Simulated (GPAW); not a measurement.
# Ag2O (Pn-3m): the Ag L₃ absorption edge, part 2 of 3

What does one-electron theory with a core hole give for the Ag L₃ edge of Ag2O (Pn-3m)?

GPAW 26.7.0; X-ray absorption from dipole matrix elements to empty bands, plane-wave PAW RPBE.

So far. Step 2 (The field without a hole): The mesh shows no gap, so the system is treated as a metal and the core electron is put at the Fermi level (neutral cell). Step 3 (Spectrum without a core hole, Ag atom 1): Main maxima below 30 eV (height): 2.4 eV (1.48), 12.6 eV (0.98) and 20.6 eV (1.74). At an L edge the dipole rule selects empty d and s states; the absorber's d shell is nominally full, so the onset shows only d character mixed into the empty bands.

The database entry behind the starting cell is an old determination (1922), so it need not match the best structure at ambient conditions.

### Step 5. Spectrum with XCH, Ag atom 1

The holes are 6.7 Å apart. In GPAW the data set carries the hole's charge, so charge=0 means a charged cell and charge=-1 a neutral one. The excited electron is kept in the cell, where it fills the lowest empty states and screens the hole. After the field has converged, empty bands are computed with the density fixed and the dipole matrix elements are summed.

File xas.py:

```python
import numpy as np
from ase import Atoms
from ase.parallel import parprint, paropen
from gpaw import GPAW, PW, FermiDirac, Mixer, MixerDif, setup_paths
from gpaw.test import gen
setup_paths.insert(0, '.')
gen('Ag', name='fch2p', xcname='RPBE', corehole=(2, 1, 1), write_xml=True)
from gpaw.mpi import world
world.barrier()

atoms = Atoms('Ag8O4',
    cell=[[4.718, 0, 4.718],
     [0, 4.718, 4.718],
     [0, -4.718, 4.718]],
    scaled_positions=[[0.75, 0.125, 0.875],
     [0.75, 0.625, 0.375],
     [0.75, 0.125, 0.375],
     [0.75, 0.625, 0.875],
     [0.25, 0.625, 0.875],
     [0.25, 0.125, 0.375],
     [0.25, 0.125, 0.875],
     [0.25, 0.625, 0.375],
     [0.5, 0.25, 0.75],
     [0.5, 0.75, 0.25],
     [0, 0, 0],
     [0, 0.5, 0.5]],
    pbc=True)
atoms.calc = calc = GPAW(legacy_gpaw=True, mode=PW(500), xc='RPBE', setups={0: 'fch2p'},
    kpts={'size': (5, 5, 5), 'gamma': True}, occupations=FermiDirac(0.1),
    charge=-1, mixer=Mixer(0.1, 5, 50), maxiter=150,
    convergence={'density': 0.0001}, txt='scf.txt')
energy = atoms.get_potential_energy() + calc.get_reference_energy()
ef = calc.get_fermi_level()
out = dict(energy=energy, fermi=ef, forces=atoms.get_forces().tolist())
parprint(f'all-electron energy {energy:.4f} eV, Fermi level {ef:.4f} eV')
ev = np.array([[calc.get_eigenvalues(k, s) for k in range(len(calc.get_ibz_k_points()))] for s in range(calc.get_number_of_spins())])
out['homo'], out['lumo'], out['counts'] = ev[ev < ef].max(), ev[ev > ef].min(), sorted(set((ev < ef).sum((0, 2)).tolist()))
out['filled'] = (ev[:, 0] < ef).sum(1).tolist()

from ase.units import Ha
from gpaw.xas import dipole_matrix_elements
nb = int(calc.get_number_of_electrons() / 2) + 128
top, nb = nb, nb + 8 + nb // 12
nscf = calc.fixed_density(kpts={'size': (6, 6, 6), 'gamma': True}, nbands=nb,
    convergence={'bands': top, 'eigenstates': 1e-5}, maxiter=60, txt='nscf.txt')
cell = atoms.cell.array
ops = [cell.T @ U.T @ np.linalg.inv(cell.T) for U in nscf.wfs.kd.symmetry.op_scc]
E = np.arange(-6, 34, 0.1)
fwhm = np.interp(E, [4, 25], [2.4, 3.5])
Y, X, zero, highest = 0, 0, 1e9, 1e9
for spin in range(nscf.get_number_of_spins()):
    wfs = nscf.wfs
    A = dipole_matrix_elements(wfs.setups[0])
    eps = np.zeros((wfs.kd.nibzkpts, nb))
    d = np.zeros((3, A.shape[1], wfs.kd.nibzkpts, nb), complex)
    for kpt in wfs.kpt_u:
        if kpt.s == spin and 0 in kpt.P_ani:
            eps[kpt.k] = kpt.eps_n * Ha
            d[:, :, kpt.k] = (kpt.weight * wfs.nspins / 2) ** 0.5 * np.inner(A, kpt.P_ani[0])
    world.sum(eps)
    world.sum(d)
    T = np.einsum('amkn,bmkn->abkn', d, d.conj()).real
    T = sum(np.einsum('ai,ijkn,bj->abkn', R, T, R) for R in ops) / len(ops)
    empty = eps > ef
    zero, highest = min(zero, eps[empty].min()), min(highest, eps[:, top - 1].min())
    lines = [(eps, T, empty)] if spin == 0 else lines + [(eps, T, empty)]
for eps, T, empty in lines:
    f = np.einsum('aakn->akn', T).reshape(3, -1)
    x = eps.ravel() - zero
    w = np.interp(x, E, fwhm) / 2.35482
    g = np.exp(-0.5 * ((E[:, None] - x) / w) ** 2) / (w * (2 * np.pi) ** 0.5)
    Y = Y + (f * empty.ravel()) @ g.T
    X = X + (f * ~empty.ravel()) @ g.T
out.update(E=E.round(2).tolist(), xas=Y.tolist(), xes=X.tolist(), zero=zero, valid=highest - zero, nk=len(eps), nb=nb)
for i in range(0, len(E), 10):
    parprint(f'{E[i]:7.2f}', *(f'{v:10.3e}' for v in Y[:, i]))
import json
with paropen('out.json', 'w') as f:
    json.dump(out, f)
```

Launch:

```bash
> OMP_NUM_THREADS=1 mpirun -n 4 gpaw python xas.py
```

Numbers of over 12 decimals in the logs are rounded to 6 here.

What it wrote:

```text
Input parameters:
  charge: -1
  convergence: {density: 0.0001}
  kpts: {gamma: True,
         size: (5, 5, 5)}
  maxiter: 150
  mixer: {backend: pulay,
          beta: 0.1,
          method: separate,
          nmaxold: 5,
          weight: 50}
  mode: {ecut: 500.0,
         name: pw}
  occupations: {fixmagmom: False,
                name: fermi-dirac,
                width: 0.1}
  setups: {0: fch2p}
  xc: RPBE

Initialize ...

[... PAW data sets ...]

Reference energy: -1161618.089574  # eV

Spin-paired calculation

[... convergence settings ...]
Symmetries present (total): 6
  [... symmetry matrices ...]

125 k-points: 5 x 5 x 5 Monkhorst-Pack grid
19 k-points in the irreducible part of the Brillouin zone
       k-points in crystal coordinates                weights
   0:     0.00000000    0.00000000    0.00000000          1/125
   1:     0.20000000    0.00000000    0.20000000          2/125
   2:     0.20000000    0.20000000    0.00000000          6/125
   3:     0.20000000    0.20000000    0.20000000          6/125
   4:     0.20000000    0.40000000    0.00000000          6/125
   5:     0.20000000    0.40000000    0.20000000          6/125
   6:     0.40000000   -0.40000000   -0.20000000          6/125
   7:     0.40000000    0.00000000   -0.40000000          6/125
   8:     0.40000000    0.00000000   -0.20000000          6/125
   9:     0.40000000    0.00000000    0.40000000          2/125
          ...
  18:     0.40000000    0.40000000    0.40000000          6/125

Wave functions: Plane wave expansion
  Cutoff energy: 500.000 eV
  Number of coefficients (min, max): 5209, 5338
  Pulay-stress correction: 0.000000 eV/Ang^3 (de/decut=0.000000)
  Using FFTW library
  Wavefunction extrapolation:
    Improved wavefunction reuse through dual PAW basis

Occupation numbers: Fermi-Dirac:
  width: 0.1000  # eV

Eigensolver
   Davidson(niter=2)

Densities:
  Coarse grid: 35*35*35 grid
  Fine grid: 70*70*70 grid
  Total Charge: 0.000000

Density mixing:
  Method: separate
  Backend: pulay
  Linear mixing parameter: 0.1
  old densities: 5
  Width of damping distribution: 1.1
  Damping of long wavelength oscillations: 50

[... Hamiltonian set-up ...]
Number of atoms: 12
Number of atomic orbitals: 112
Number of bands in calculation: 101
Number of valence electrons: 161
Bands to converge: occupied

... initialized

Initializing position-dependent things.

Density initialized from atomic densities
Creating initial wave functions:
  101 bands from LCAO basis set

                  Ag
                   Ag
                 O
            Ag
             Ag Ag
              O
         O        Ag
          Ag

            Ag

         O

Atomic positions and initial magnetic moments

Positions:
   0 Ag     3.538500   -3.538500    8.256500    ( 0.0000,  0.0000,  0.0000)
   1 Ag     3.538500    1.179500    8.256500    ( 0.0000,  0.0000,  0.0000)
   2 Ag     3.538500   -1.179500    5.897500    ( 0.0000,  0.0000,  0.0000)
   3 Ag     3.538500   -1.179500   10.615500    ( 0.0000,  0.0000,  0.0000)
   4 Ag     1.179500   -1.179500    8.256500    ( 0.0000,  0.0000,  0.0000)
   5 Ag     1.179500   -1.179500    3.538500    ( 0.0000,  0.0000,  0.0000)
   6 Ag     1.179500   -3.538500    5.897500    ( 0.0000,  0.0000,  0.0000)
   7 Ag     1.179500    1.179500    5.897500    ( 0.0000,  0.0000,  0.0000)
   8 O      2.359000   -2.359000    7.077000    ( 0.0000,  0.0000,  0.0000)
   9 O      2.359000    2.359000    7.077000    ( 0.0000,  0.0000,  0.0000)
  10 O      0.000000    0.000000    0.000000    ( 0.0000,  0.0000,  0.0000)
  11 O      0.000000    0.000000    4.718000    ( 0.0000,  0.0000,  0.0000)

Unit cell:
           periodic     x           y           z      points  spacing
  1. axis:    yes    4.718000    0.000000    4.718000    35     0.1348
  2. axis:    yes    0.000000    4.718000    4.718000    35     0.1557
  3. axis:    yes    0.000000   -4.718000    4.718000    35     0.1557

  Lengths:   6.672260   6.672260   6.672260
  Angles:   90.000000  60.000000  60.000000

Effective grid spacing dv^(1/3) = 0.1698

iter:   1   -52.556989
iter:   2   -47.881034   -1.55  -1.41
iter:   3   -45.180690   -1.55  -1.54
iter:   4   -45.069894   -2.76  -1.78
iter:   5   -45.004100   -3.21  -1.89
iter:   6   -44.983142   -3.53  -2.23
iter:   7   -44.982168c  -4.09  -2.71
iter:   8   -44.978861c  -4.45  -2.92
iter:   9   -44.978544c  -5.51  -3.21
iter:  10   -44.978517c  -5.47  -3.28
iter:  11   -44.978518c  -6.07  -3.68
iter:  12   -44.978495c  -6.74  -3.77
iter:  13   -44.978529c  -6.59  -3.88
iter:  14   -44.978533c  -7.32  -4.27c
iter:  15   -44.978536c  -7.49c -4.42c

Converged after 15 iterations.

Dipole moment: (0.339367, -34.228085, 0.339367) |e|*Ang

Energy contributions relative to reference atoms: (reference = -1161618.089574)

Kinetic:        +92.310219
Potential:      -94.197594
External:        +0.000000
XC:             -43.974741
Entropy (-ST):   -0.059254
Local:           +0.913207
SIC:             +0.000000
--------------------------
Free energy:    -45.008163
Extrapolated:   -44.978536

Showing only first 2 kpts
 Kpt  Band  Eigenvalues  Occupancy
  0    78      5.07127    1.99997
  0    79      5.08422    1.99996
  0    80      5.08468    1.99996
  0    81      6.75029    0.00619

  1    78      4.64836    2.00000
  1    79      4.76293    2.00000
  1    80      5.28984    1.99971
[...]
Fermi level: 6.17272

No gap
No difference between direct/indirect transitions

Forces in eV/Ang:
  0 Ag   -0.00002    0.00002   -0.00002
  1 Ag   -0.00000    0.00000   -0.00000
  2 Ag   -0.00013   -0.00009    0.00009
  3 Ag    0.00005    0.00001   -0.00001
  4 Ag    0.00009   -0.00009   -0.00013
  5 Ag   -0.00001    0.00001    0.00005
  6 Ag    0.00009    0.00013    0.00009
  7 Ag   -0.00001   -0.00005   -0.00001
  8 O    -0.05759    0.05759   -0.05759
  9 O    -0.00716    0.00716   -0.00716
 10 O     0.05736   -0.05736    0.05736
 11 O     0.00736   -0.00736    0.00736
Scalar-relativistic atomic RPBE calculation for Ag (Silver, Z=47)
Core hole in 2p state (2p occupation: 5.0)
750 radial gridpoints.
|------------------------------------------------|
|------------------------------------------------|
[... the atom generator's iteration count ...]

Energy contributions:
-------------------------
Kinetic:    +5388.953512
XC:          -144.494272
Potential: -10433.530790
-------------------------
Total:      -5189.071550

state      eigenvalue         ekin         rmax
-----------------------------------------------
1s^2.0 :  -936.937033  1182.775185        0.020
2s^2.0 :  -141.116978   247.090573        0.113
2p^5.0 :  -127.552965   235.669922        0.091
3s^2.0 :   -26.686392    70.063086        0.329
3p^6.0 :   -22.110100    65.320086        0.320
3d^10.0:   -14.873005    59.912187        0.266
4s^2.0 :    -4.103747    17.874399        0.805
4p^6.0 :    -2.737772    15.001829        0.852
4d^10.0:    -0.761449     9.192509        0.978
5s^1.0 :    -0.463574     2.018971        2.270
5p^0.0 :    -0.266351     1.094743        2.909
-----------------------------------------------
(units: Bohr and Hartree)

Generating PAW setup
Kinetic energy of the core from tauc = 5337.865068231743
Cutoffs:
rc(s)=2.430
rc(p)=2.510
rc(d)=2.230
rc(vbar)=2.460
rc(comp)=2.370
rc(nct)=2.510

Kinetic energy of the core states: 5204.998475
Charge: 1.0
Core electrons: 29.0
Valence electrons: 17.0
Pseudo-core charge: 0.052085
Shape function alpha=1.780
Pseudo-electron charge 5.102661
state    eigenvalue         norm
--------------------------------
5s(1) :    -0.463574     1.100945
*s    :     0.536426
4p(6) :    -2.737772     0.076123
5p(0) :    -0.266351     1.011250
4d(10):    -0.761449     0.349289
*d    :     0.238551
--------------------------------

Diagonalizing with gridspacing h=0.050

state   all-electron     PAW
-------------------------------
5s:      -0.463574    -0.463814
4p:      -2.737772    -2.738248
4d:      -0.761449    -0.762307
*f:                   -0.023449
-------------------------------
all-electron energy -1161663.0681 eV, Fermi level 6.1727 eV
[...]
31.00  3.049e-06  3.049e-06  3.049e-06
  32.00  3.557e-06  3.557e-06  3.557e-06
  33.00  4.045e-06  4.045e-06  4.045e-06
```

The job ended after 5.2 min (4 MPI ranks of Arm Neoverse V2, shared host; peak memory 0.66 GiB; 21 min of CPU time).

The Ag L₃ spectrum, Ag atom 1, excited-electron core hole (neutral cell) (energy from the lowest empty level; intensity scaled to a mean of 1 over the first 20 eV):

```csv
E (eV),intensity
-2.0,0.05
-1.0,0.26
0.0,0.60
1.0,0.73
2.0,0.70
3.0,0.73
4.0,0.76
5.0,0.72
6.0,0.68
7.0,0.65
8.0,0.63
9.0,0.71
10.0,0.90
11.0,1.07
12.0,1.09
13.0,0.99
14.0,0.92
15.0,0.98
16.0,1.21
17.0,1.55
18.0,1.82
19.0,1.94
20.0,1.88
21.0,1.72
22.0,1.55
23.0,1.40
24.0,1.28
25.0,1.18
26.0,1.13
27.0,1.13
28.0,1.13
29.0,1.12
30.0,1.14
31.0,1.26
32.0,1.47
```

Main maxima below 30 eV (height): 4.0 eV (0.76), 11.6 eV (1.10) and 19.2 eV (1.94). 

### Step 6. Cell without a hole, the energy reference

The cell changes for the next run, so it gets a reference energy of its own.

File scf.py:

```python
import numpy as np
from ase import Atoms
from ase.parallel import parprint, paropen
from gpaw import GPAW, PW, FermiDirac, Mixer, MixerDif, setup_paths
from gpaw.test import gen
setup_paths.insert(0, '.')
gen('Ag', name='nch2p', xcname='RPBE', corehole=(2, 1, 0), write_xml=True)
from gpaw.mpi import world
world.barrier()

atoms = Atoms('Ag4O2',
    cell=[[4.718, 0, 0],
     [0, 4.718, 0],
     [0, 0, 4.718]],
    scaled_positions=[[0.75, 0.25, 0.75],
     [0.75, 0.75, 0.25],
     [0.25, 0.75, 0.75],
     [0.25, 0.25, 0.25],
     [0.5, 0.5, 0.5],
     [0, 0, 0]],
    pbc=True)
atoms.calc = calc = GPAW(legacy_gpaw=True, mode=PW(500), xc='RPBE', setups={0: 'nch2p'},
    kpts={'size': (5, 5, 5), 'gamma': True}, occupations=FermiDirac(0.1),
    charge=0, mixer=Mixer(0.1, 5, 50), maxiter=150,
    convergence={'density': 0.0001}, txt='scf.txt')
energy = atoms.get_potential_energy() + calc.get_reference_energy()
ef = calc.get_fermi_level()
out = dict(energy=energy, fermi=ef, forces=atoms.get_forces().tolist())
parprint(f'all-electron energy {energy:.4f} eV, Fermi level {ef:.4f} eV')
ev = np.array([[calc.get_eigenvalues(k, s) for k in range(len(calc.get_ibz_k_points()))] for s in range(calc.get_number_of_spins())])
out['homo'], out['lumo'], out['counts'] = ev[ev < ef].max(), ev[ev > ef].min(), sorted(set((ev < ef).sum((0, 2)).tolist()))
out['filled'] = (ev[:, 0] < ef).sum(1).tolist()
import json
with paropen('out.json', 'w') as f:
    json.dump(out, f)
```

Launch:

```bash
> OMP_NUM_THREADS=1 mpirun -n 4 gpaw python scf.py
```

What it wrote:

```text
Input parameters:
  convergence: {density: 0.0001}
  kpts: {gamma: True,
         size: (5, 5, 5)}
  maxiter: 150
  mixer: {backend: pulay,
          beta: 0.1,
          method: separate,
          nmaxold: 5,
          weight: 50}
  mode: {ecut: 500.0,
         name: pw}
  occupations: {fixmagmom: False,
                name: fermi-dirac,
                width: 0.1}
  setups: {0: nch2p}
  xc: RPBE

Initialize ...

[...]
*s    :     0.842823
4p(6) :    -2.150668     0.097472
5p(0) :    -0.027761     1.000347
4d(10):    -0.271425     0.443399
*d    :     0.728575
--------------------------------

Diagonalizing with gridspacing h=0.050

state   all-electron     PAW
-------------------------------
5s:      -0.157177    -0.157304
4p:      -2.150668    -2.151182
4d:      -0.271425    -0.272244
*f:                    0.067859
-------------------------------
all-electron energy -582530.1248 eV, Fermi level 5.2036 eV
[key lines of the parts left out:]
Converged after 13 iterations.
Dipole moment: (-0.000000, 0.000000, -0.000000) |e|*Ang
Free energy:    -18.830785
Fermi level: 5.20364
```

Run time: 14 s. Hardware: 4 MPI ranks; peak memory 0.22 GiB.

Reference energy: -582530.125 eV with the cores included.

### Step 7. Spectrum with XCH, Ag atom 1

A smaller cell brings the holes closer; here they are 4.7 Å apart.

Changed against the first core-hole run: supercell atoms from 12 to 6.

xas.py, as its differences from that of step 5:

```diff
@@ -10,18 +10,12 @@
 
-atoms = Atoms('Ag8O4',
-    cell=[[4.718, 0, 4.718],
-     [0, 4.718, 4.718],
-     [0, -4.718, 4.718]],
-    scaled_positions=[[0.75, 0.125, 0.875],
-     [0.75, 0.625, 0.375],
-     [0.75, 0.125, 0.375],
-     [0.75, 0.625, 0.875],
-     [0.25, 0.625, 0.875],
-     [0.25, 0.125, 0.375],
-     [0.25, 0.125, 0.875],
-     [0.25, 0.625, 0.375],
-     [0.5, 0.25, 0.75],
-     [0.5, 0.75, 0.25],
-     [0, 0, 0],
-     [0, 0.5, 0.5]],
+atoms = Atoms('Ag4O2',
+    cell=[[4.718, 0, 0],
+     [0, 4.718, 0],
+     [0, 0, 4.718]],
+    scaled_positions=[[0.75, 0.25, 0.75],
+     [0.75, 0.75, 0.25],
+     [0.25, 0.75, 0.75],
+     [0.25, 0.25, 0.25],
+     [0.5, 0.5, 0.5],
+     [0, 0, 0]],
     pbc=True)
@@ -41,3 +35,3 @@
 from gpaw.xas import dipole_matrix_elements
-nb = int(calc.get_number_of_electrons() / 2) + 128
+nb = int(calc.get_number_of_electrons() / 2) + 66
 top, nb = nb, nb + 8 + nb // 12
```

Launch:

```bash
> OMP_NUM_THREADS=1 mpirun -n 4 gpaw python xas.py
```

What it wrote:

```text
Input parameters:
  charge: -1
  convergence: {density: 0.0001}
  kpts: {gamma: True,
         size: (5, 5, 5)}
  maxiter: 150
  mixer: {backend: pulay,
          beta: 0.1,
          method: separate,
          nmaxold: 5,
          weight: 50}
  mode: {ecut: 500.0,
         name: pw}
  occupations: {fixmagmom: False,
                name: fermi-dirac,
                width: 0.1}
  setups: {0: fch2p}
  xc: RPBE

[...]
*d    :     0.238551
--------------------------------

Diagonalizing with gridspacing h=0.050

state   all-electron     PAW
-------------------------------
5s:      -0.463574    -0.463814
4p:      -2.737772    -2.738248
4d:      -0.761449    -0.762307
*f:                   -0.023449
-------------------------------
all-electron energy -579132.8010 eV, Fermi level 6.5502 eV
[...]
32.00  3.676e-06  3.676e-06  3.676e-06
  33.00  4.017e-06  4.017e-06  4.017e-06
[key lines of the parts left out:]
Converged after 14 iterations.
Dipole moment: (0.318569, -0.318569, 0.318569) |e|*Ang
Free energy:    -26.044537
Fermi level: 6.55021
```

Elapsed: 48 s, on 4 MPI ranks; peak memory 0.31 GiB.

```csv
E (eV),first run,this run
-2.0,0.05,0.04
-1.0,0.26,0.22
0.0,0.60,0.54
1.0,0.73,0.73
2.0,0.70,0.73
3.0,0.73,0.73
4.0,0.76,0.76
5.0,0.72,0.74
6.0,0.68,0.68
7.0,0.65,0.63
8.0,0.63,0.63
9.0,0.71,0.73
10.0,0.90,0.94
11.0,1.07,1.07
12.0,1.09,1.03
13.0,0.99,0.92
14.0,0.92,0.89
15.0,0.98,1.02
16.0,1.21,1.29
17.0,1.55,1.60
18.0,1.82,1.82
19.0,1.94,1.89
20.0,1.88,1.80
21.0,1.72,1.67
22.0,1.55,1.53
23.0,1.40,1.39
24.0,1.28,1.26
25.0,1.18,1.18
26.0,1.13,1.15
27.0,1.13,1.14
28.0,1.13,1.11
29.0,1.12,1.10
30.0,1.14,1.17
31.0,1.26,1.33
32.0,1.47,1.51
```

Against the first run the r.m.s. difference is 3 %. The highest intensity below 24 eV goes from 19.2 eV (1.94) to 18.8 eV (1.89).

The photon energy of the zero moves by +0.14 eV.

(Continued in part 3 of 3.)

[Banner, clock and machine lines of the logs are left out without a mark of their own.]

[Logs are printed without paths, hosts, clocks, repeated set-up lines and the standing remarks that a program may print on its own settings, such as how far it seeks lower states.]

[Hosts, paths, dates, database ids (printed as entryN), source tags and the programs' standing remarks are cut or masked in the printed files.]

[Lists of maxima count a maximum above −3 eV only where it reaches 4 % of the highest in the window and stands out from its surroundings by 2 % of it (1.5 % where it reaches 55 %); shoulders and weaker maxima are passed over, and of the rest the first, up to two pre-edge ones and the few strongest are named.]
